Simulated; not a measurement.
Rows from a G0W0 calculation on MoS2 (layers cut from the bulk crystal) (G0W0 on PBEsol, plane waves, PAW; 9×9×1 mesh, 132 empty bands, screening to 38 eV), in eV. Spin-orbit coupling is left out.

```csv
row,k,band,start,Σx,Σc at the solution,Vxc
A,"(0.111, 0.222, 0.000)",c2,-3.330,-14.909,-3.822,-19.943
B,"(0.333, 0.333, 0.000)",c2,-2.930,-12.525,-3.994,-17.678
C,"(0.333, 0.333, 0.000)",c1,-4.041,-16.155,-3.258,-20.678
D,"(0.333, 0.333, 0.000)",v1,-5.936,-19.234,0.827,-18.872
E,"(0.111, 0.222, 0.000)",c1,-3.947,-13.488,-3.338,-17.902
F,"(0.111, 0.222, 0.000)",v1,-6.791,-19.729,1.672,-18.409
```

Work out each quasiparticle level and how far it moved.

The quasiparticle equation reads E = start + Σx + Σc(E) − Vxc.

```csv
row,E (eV),shift (eV)
A,-2.119,+1.211
B,-1.770,+1.160
C,-2.776,+1.265
D,-5.471,+0.465
E,-2.871,+1.076
F,-6.439,+0.353
```

The gap over the computed points goes from 1.90 eV to 2.60 eV.

Limits: not at the basis limit; coarse mesh for a sheet; no spin-orbit coupling.

Cost of the run (G0W0, PBEsol, MoS2, 3 atoms, k-mesh 9×9×1, cutoff 420 eV, 132 empty bands, screening cutoff 38 eV, contour deformation): 37 s of wall time on 1 × NVIDIA H100 80GB HBM3 (shared by up to 6 runs) with 3 threads of AMD EPYC 7R13 (Zen 3), shared host.

[Paths, hosts, dates, memory and timing lines, banners, echoed tables and standing remarks are left out of the program output.]

[Logs are printed without paths, hosts, clocks, repeated set-up lines and the standing remarks that a program may print on its own settings, such as how far it seeks lower states.]

[Runs of the session that timed out or met a known fault of the program may be left out.]

[Cells called generated may have been cut or substituted from an entry of the Crystallography Open Database or the Materials Project.]

[Hosts, paths, dates, database ids (printed as entryN), source tags and the programs' standing remarks are cut or masked in the printed files.]
